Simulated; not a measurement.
# V_Si-H in SiO2 (P3_121), charge −2, part 2 of 3

Wanted: the geometry of V_Si-H at charge −2 in SiO2 (P3_121), and the states that it brings. We take a cell of 72 host atoms with 1 Si taken out and 1 H put in.

Plane-wave PAW DFT, r2SCAN; relaxation and single points of a defect supercell at fixed charge in a uniform background.

So far: Set-up; Relaxing the atoms, r2SCAN.

### Step 2. Relaxing the atoms, r2SCAN (continued)

Level of this step: plane-wave PAW DFT, r2SCAN; relaxation of all atoms of a defect supercell at fixed charge in a uniform background; PAW set soft_1.

The steps of the relaxation:

| step | energy less that of the first step (eV) | largest force component (eV/Å) |
| --- | --- | --- |
| 1 | 0.0000 | 5.1274 |
| 2 | -2.3896 | 2.9235 |
| 3 | -3.8886 | 0.4886 |
| 4 | -4.0460 | 0.5077 |
| 5 | -4.0933 | 0.2253 |
| 6 | -3.9600 | 0.8244 |
| 7 | -4.1286 | 0.5457 |
| 8 | -4.1551 | 0.1505 |
| 9 | -4.1736 | 0.2612 |
| 10 | -4.1899 | 0.1687 |
| 11 | -4.2008 | 0.3793 |
| 12 | -4.2032 | 0.4421 |
| 13 | -4.2047 | 0.3279 |
| 14 | -4.2085 | 0.0311 |
| 15 | -4.2085 | 0.0306 |
| 16 | -4.2088 | 0.0171 |

Relaxation step 6 was tried and not accepted.

The atoms that moved most (Å, from the sites as typed, ahead of the random displacement, the mean shift of all atoms taken out):

| atom | dx | dy | dz | length |
| --- | --- | --- | --- | --- |
| H72 | 0.206 | 0.737 | 0.075 | 0.769 |
| O13 | 0.108 | 0.315 | -0.221 | 0.400 |
| O9 | 0.221 | 0.236 | 0.197 | 0.379 |
| O4 | 0.159 | -0.333 | -0.061 | 0.374 |
| O15 | -0.332 | -0.039 | 0.054 | 0.338 |
| Si2 | 0.162 | -0.141 | 0.119 | 0.245 |
| Si29 | 0.133 | 0.026 | -0.177 | 0.223 |
| Si11 | -0.185 | 0.044 | -0.115 | 0.222 |

The largest force component ends at 0.0171 eV/Å, within the tolerance of 0.02 eV/Å. The energy fell by 4.21 eV, counted from the randomly displaced start.

The atoms nearest to the centre after the run:

| atom | distance (Å) |
| --- | --- |
| H72 | 1.141 |
| O4 | 1.699 |
| O15 | 1.702 |
| O9 | 1.804 |
| O13 | 1.805 |
| Si2 | 2.875 |
| Si11 | 2.906 |
| Si29 | 2.924 |
| Si37 | 2.949 |

Neighbours of the added atoms: H72: O9 1.02, O13 1.58, Si37 2.45 Å.

### Step 3. Single point

The relaxed structure is kept and the sampling changed to a 2×2×2 shifted mesh. This run also reports how far each state near the gap is spread, and the spin density at the nuclei.

The sampling is now a 2×2×2 shifted mesh.

File qm2_M1.point/input.yaml:

```yaml
crystal:
  checkpoint: "../qm2_M1.relax.run"
  host: checkpoint
total_charge: -2
basis:
  ecutwfc: 500
  xc_grid: 2
hamiltonian:
  xc: r2scan
  pseudopotentials: { kind: paw, paw: { folder: soft_1 } }
kpoints:
  mp_grid: { grid: [2, 2, 2], shift: [0.5, 0.5, 0.5] }
magnetization:
  spin_polarized: true
  initial_magnetization: 1
  spin_locking: { lock_magnetization: hard }
scf:
  occupations: { method: fermi_dirac, width: 0.01 }
  max_iter: 100
output:
  forces: true
  eigenvalues: true
  charged_corrections:
    epsilon: [2.49, 2.49, 2.52]
    static_epsilon: [4.64, 4.64, 4.86]
    defect_position: [0.265514, 0.265514, 0.5]
  eigenstates: { localisation: true }
  populations: true
  efg: {}
  band_densities: [{ bands: [v1, v1] }, { bands: [c1, c1] }]
  write_density: true
  write_potential: true
  volumetric_format: npy
checkpoint:
  read: "../qm2_M1.relax.run"
  write: "../qm2_M1.point.run"
  compress: false
  write_wavefunctions: false
  write_every: 100000
```

On the command line:

```console
> dft run input.yaml --threads 4 --pin off --max-ram 15073MiB --backend cpu --events-out ev --progress --plain --runs-dir out
```

Numbers of over 12 decimals in the logs are rounded to 6 here.

Log:

```text
[...]
crystal.checkpoint: the structure is that of <dir>, a `relax` run, at its step 16: its result, under r2scan at a charge of -2 e; 72 atoms read, 0 with a starting moment; crystal.structure_sha256 for this input is
[...]
Crystal: 72 atoms, lattice volume = 908.797 Å³
Basis set: ecut = 500 eV, 23025 PW (Γ), exchange–correlation on 144×144×160 points (8 copies of the dense FFT grid, shifted against one another)
Bands: 264, of which v1, the nominal top of the filled ones, is band 192 counted from 1 (191 counted from 0)
Symmetry: 1 space group operations
[...]
k-points: 4 of 8 (time reversal used)
[...]
Stability of the state it starts from, as read at its close in the collinear treatment: not read, because the mixer in use, unlike msr1, does not test its closes by its own steps (another_mixer); its run was given moments
Starting moments: Σ|m| = 1 μB on 72 of 72 sites; this step starts from the density that it was given
[...]
SCF iter   8: F=-42078.888356 eV  HF=-42078.888356 eV  |F-HF|=3.06e-10  |Δ(HF+E_count)|=   9.19e-9  Δρ=6.69e-7 (↑4.74e-7 ↓6.69e-7)  dr2=8.74e-9  dr2_τ=1.03e-10  dr2_m=4.85e-10  M=1.000 μB ∫|m|=1.120 μB  ethr=1.05e-11  ⟨swp⟩=9.0  Hψ=11133  notcnv=0
SCF 1 converged in 8 iterations: F = -42078.888356 eV  dr2 = 8.74e-9
[...]
this state was not tested for a lower state beside it, because the mixer in use, unlike msr1, does not test its closes by its own steps (another_mixer; see scf.mixing.algorithm and scf.lower_state_search)
SCF converged after 8 iterations
Magnetization: 1.0000 μB (192.0000 up, 191.0000 down)
Absolute magnetization: 1.1206 μB (∫|ρ↑−ρ↓|, with the PAW one-centre terms)
[...]
Per-site moments (μB) at R_I (Å): [(3.5227831242863223e-7, 0.663961), (0.000246637, 0.654896), (-2.1243652935221654e-5, 0.662179), [... 69 left out ...]
Free energy (F): -42078.888356 eV
[...]
Internal energy: -42078.888356 eV  (E = F + TS)
E sigma→0 (E₀):  -42078.888356 eV
Fermi energy:    4.144712 (↑ 6.203828, ↓ 4.144711) eV
[...]
--- Forces (eV/Å), atoms counted from 1 ---
  atom   1  Si    -0.00297043    -0.00319313    -0.00644182
  atom   2  Si     0.01058705    -0.00923247    -0.00163672
  [... 1 atom left out ...]
  atom   4  O     -0.00439853    -0.00129030    -0.00296196
  [... 3 atoms left out ...]
  atom   8  O      0.01061527     0.00033938     0.00486944
  atom   9  O      0.00293146    -0.00556725    -0.01359256
  [... 1 atom left out ...]
  atom  11  Si    -0.00542907    -0.00483352     0.00262324
  [... 1 atom left out ...]
  atom  13  O     -0.00864145     0.00654593     0.01162269
  [... 1 atom left out ...]
  atom  15  O     -0.00188528    -0.00146477    -0.00239393
  [... 13 atoms left out ...]
  atom  29  Si     0.01065903     0.00119731    -0.01590701
  [... 7 atoms left out ...]
  atom  37  Si     0.00414627     0.00163200     0.00005532
  [... 34 atoms left out ...]
  atom  72  H     -0.00258446    -0.00105208     0.00514946
  max |Σ_I F_I| component: 1.43e-3 eV/Å
--- PAW observables at the nuclei: V_zz in 10²¹ V/m², potentials from the cell's mean, atoms counted from 1 ---
  [... 2 lines on atoms farther from the defect left out ...]
  atom   2  Si V_zz =    -4.819538   η = 0.0655   by run symmetry: allowed
            electrostatic potential = -1354.577038 V   contact ρ = 12846.193403 e/Å³   contact ρ_s (e/Å³): all electrons -0.159730, valence -0.155570
  [... 2 lines on atoms farther from the defect left out ...]
  atom   4  O  V_zz =   +11.284839   η = 0.8867   by run symmetry: allowed
[...]
atom   8  O  V_zz =    +9.910917   η = 0.2046   by run symmetry: allowed
[...]
atom   9  O  V_zz =   +10.936389   η = 0.2820   by run symmetry: allowed
[...]
atom  11  Si V_zz =    -4.601399   η = 0.1356   by run symmetry: allowed
[...]
atom  13  O  V_zz =    +5.299225   η = 0.0442   by run symmetry: allowed
[...]
atom  15  O  V_zz =   +12.315314   η = 0.7888   by run symmetry: allowed
[...]
atom  29  Si V_zz =    -5.863258   η = 0.1374   by run symmetry: allowed
[...]
atom  37  Si V_zz =    -3.273475   η = 0.2805   by run symmetry: allowed
[...]
atom  72  H  V_zz =    +2.113989   η = 0.0508   by run symmetry: allowed
[...]
F Makov-Payne    = n/a  (the rows are of the electrons' constant alone; dft place-levels tells what screens the charge)
[...]
--- Band table (eV; the first three rows and the last of 8) ---
[...]
[... further k-points left out ...]
--- Löwdin populations: 72 sites ---
  site symbol       q [e]    m [muB]
     0     Si      2.2095    -0.0001
     1     Si      2.2596    -0.0086
  [... 1 atom left out ...]
     3      O      6.6672     0.4614
  [... 3 atoms left out ...]
     7      O      6.7912     0.0006
     8      O      6.7592    -0.0000
  [... 1 atom left out ...]
    10     Si      2.2618    -0.0092
  [... 1 atom left out ...]
    12      O      6.8640     0.0060
  [... 1 atom left out ...]
    14      O      6.6434     0.4963
  [... 13 atoms left out ...]
    28     Si      2.3007    -0.0006
  [... 7 atoms left out ...]
    36     Si      2.2325    -0.0003
  [... 34 atoms left out ...]
    71      H      0.5851    -0.0003
  spilling = 0.013579 (of n_electrons = 383.000000)
--- Band densities, each state counted as filled ---
  window                                       electrons  max residual (eV)  cut levels
  bands: [v1, v1]                    1.000000 + 1.000000             4.2e-4           0
  bands: [c1, c1]                    1.000000 + 1.000000             4.2e-5           0
```

Wall time 3.8 min (4 threads of Arm Neoverse V2, shared host); peak memory 6.2 GiB.

Reading the cycles: dr2 is the Hartree energy of the density residual (eV), the measure of convergence; HF is the Harris–Foulkes estimate of the energy, which meets the free energy F at convergence.

Under r2SCAN at a 2×2×2 shifted mesh the largest force component on this structure is 0.02 eV/Å.

States next to the filling edge at the first k-point, on the run's own zero (eigenstates.tsv). The participation number counts the atoms that a state is spread over, of 72; bands count from 0.

| spin | band | energy (eV) | occupation | participation | largest share on | share |
| --- | --- | --- | --- | --- | --- | --- |
| down | 185 | 2.203 | 1.00 | 5.0 | O9 | 0.37 |
| down | 186 | 3.034 | 1.00 | 4.3 | O15 | 0.35 |
| down | 187 | 3.244 | 1.00 | 4.2 | O4 | 0.35 |
| down | 188 | 3.330 | 1.00 | 3.5 | O4 | 0.39 |
| down | 189 | 3.710 | 1.00 | 2.3 | O13 | 0.65 |
| down | 190 | 3.776 | 1.00 | 2.5 | O13 | 0.61 |
| down | 191 | 4.513 | 0.00 | 2.8 | O15 | 0.43 |
| down | 192 | 9.142 | 0.00 | 62.1 | O60 | 0.02 |
| down | 193 | 9.809 | 0.00 | 49.0 | O22 | 0.04 |
| down | 194 | 9.902 | 0.00 | 48.6 | O5 | 0.05 |
| down | 195 | 10.121 | 0.00 | 57.0 | O66 | 0.04 |
| up | 186 | 2.202 | 1.00 | 5.7 | O9 | 0.34 |
| up | 187 | 2.528 | 1.00 | 3.2 | O4 | 0.44 |
| up | 188 | 2.808 | 1.00 | 4.3 | O15 | 0.36 |
| up | 189 | 2.980 | 1.00 | 3.4 | O4 | 0.42 |
| up | 190 | 3.663 | 1.00 | 1.9 | O13 | 0.73 |
| up | 191 | 3.686 | 1.00 | 1.8 | O13 | 0.74 |
| up | 192 | 9.134 | 0.00 | 62.3 | O60 | 0.02 |
| up | 193 | 9.806 | 0.00 | 48.9 | O22 | 0.04 |
| up | 194 | 9.889 | 0.00 | 48.5 | O5 | 0.05 |
| up | 195 | 10.113 | 0.00 | 57.2 | O66 | 0.04 |
| up | 196 | 10.590 | 0.00 | 53.0 | O26 | 0.04 |

Under r2SCAN at the first k-point of a 2×2×2 shifted mesh, the highest filled state is spin down, spread over 2 of 72 atoms, and the lowest empty one, 0.74 eV above it, is spin down, spread over 3 of 72 atoms.

Valence electrons by atom (Löwdin), nearest atoms first, with the excess over far atoms of the same element, which can also hold differences between inequivalent host sites (the log counts sites from 0):

| atom | distance from the centre (Å) | electrons | excess |
| --- | --- | --- | --- |
| H72 | 1.14 | 0.585 | - |
| O4 | 1.70 | 6.667 | -0.134 |
| O15 | 1.70 | 6.643 | -0.158 |
| O9 | 1.80 | 6.759 | -0.042 |
| O13 | 1.81 | 6.864 | 0.063 |
| Si2 | 2.88 | 2.260 | 0.047 |
| Si11 | 2.91 | 2.262 | 0.049 |
| Si29 | 2.92 | 2.301 | 0.088 |

The largest moments in the atoms' spheres: O15 0.36, O4 0.34, O16 0.01, O6 0.01, O43 0.00, O13 0.00 μB.

Contact couplings A = (2/3) μ0 ge μB gN μN ρs / (2S h), for each element's most abundant magnetic isotope:

| atom | isotope | distance from the centre (Å) | contact spin density (e/Å³) | A (MHz) |
| --- | --- | --- | --- | --- |
| O4 | 17O | 1.70 | 0.872 | -78.3 |
| O15 | 17O | 1.70 | 0.828 | -74.4 |
| Si11 | 29Si | 2.91 | -0.179 | 23.6 |
| Si2 | 29Si | 2.88 | -0.160 | 21.0 |
| O16 | 17O | 3.77 | 0.0209 | -1.9 |
| O6 | 17O | 3.75 | 0.0168 | -1.5 |
| O32 | 17O | 4.25 | -0.0135 | 1.2 |
| O44 | 17O | 3.41 | -0.0122 | 1.1 |
| Si28 | 29Si | 5.80 | -0.00823 | 1.1 |
| O12 | 17O | 4.44 | 0.0108 | -1.0 |

Spin density in the ab plane at fractional z = 0.500, through the centre, with atoms of O and Si and H within 0.45 Å of it.

Ten even steps from '_' (-4.53 × 1e-3 e/Å³) to '@' (3.63 × 1e-3 e/Å³), each cell a mean:
```
======++++++++%%%%**++++++++++++++++++++++++++++++++++++
++++++++++++##@@##++++++++++++++++++++++++++++++++++++++
++++++++++++****++++++++++++++++++++++++++++++++++++++++
++++++++++++++++++++++++++++++++++++++++++++++++++++++++
++++++++++++++++++++++++++++++++++++++++++++++++++++++++
++++++++++++++++++++++++++++++++++++++++++++++++++++++++
++++++++++++++++++++++++++++++++++++++++++++++++++++++++
++++++++++++++++++++++++++++++++++++++++++++++++++++++++
++++++++++++++++++++++++++++++++++++++++++++++++++++++++
++++++++++++++++++++++++++++++++++++++++++++++++++++++++
++++++++++++++++++++****++++++++++++++++++++++++++++++++
++++++++++++++++++**##**++++++++++++++++++++++++++++++++
++++++++++++++++++++++++++++++++++++++++++++++++++++++++
++++++++++++++##@@**++++++++++++++++++++++++++++++++++++
++++++++++++++******++++++++++++++++++++++++++++++++++++
++++++++++++++++++++++++++++++++++++++++++++++++++++++++
**++++++++======++++++++++==++++++++++++++++++++++++**##
++++++++++==----==++++++++++++++++++++++++++++++++**%%##
++++##%%**::..--==++++++++++++++++++++++++++++++++****++
++**%%##::__--==++++++++++++++++++++++++++++++++++++++++
++++==____++##**++++++++++++++++++++++++++++++++++++++++
==::____**@@%%++++++++++++++++++++++++++++++++++++++++==
--::..==####++++++++++++++++++++++++++++++++++++++++++==
----==++++++==++****++++++++++++++++++++++++++++++++++==
```
Columns run along a (9.8 Å), rows up along b (9.8 Å). Atoms in or near the plane, at fractional coordinates: O at (0.46, 0.32), O at (0.32, 0.47), Si at (0.26, 0.77), Si at (0.77, 0.26), Si at (0.76, 0.76), H at (0.39, 0.36).

(Continued in part 3 of 3.)

[Logs are printed without paths, hosts, clocks, repeated set-up lines and the standing remarks that a program may print on its own settings, such as how far it seeks lower states.]

[Hosts, paths, dates, database ids (printed as entryN), source tags and the programs' standing remarks are cut or masked in the printed files.]

[A defect's name tells the site on which it was built; relaxed atoms can leave that site.]

[For some hosts the program warned that the k-mesh of the response run may be too coarse for force constants and the static dielectric constant; such warnings are not shown here.]
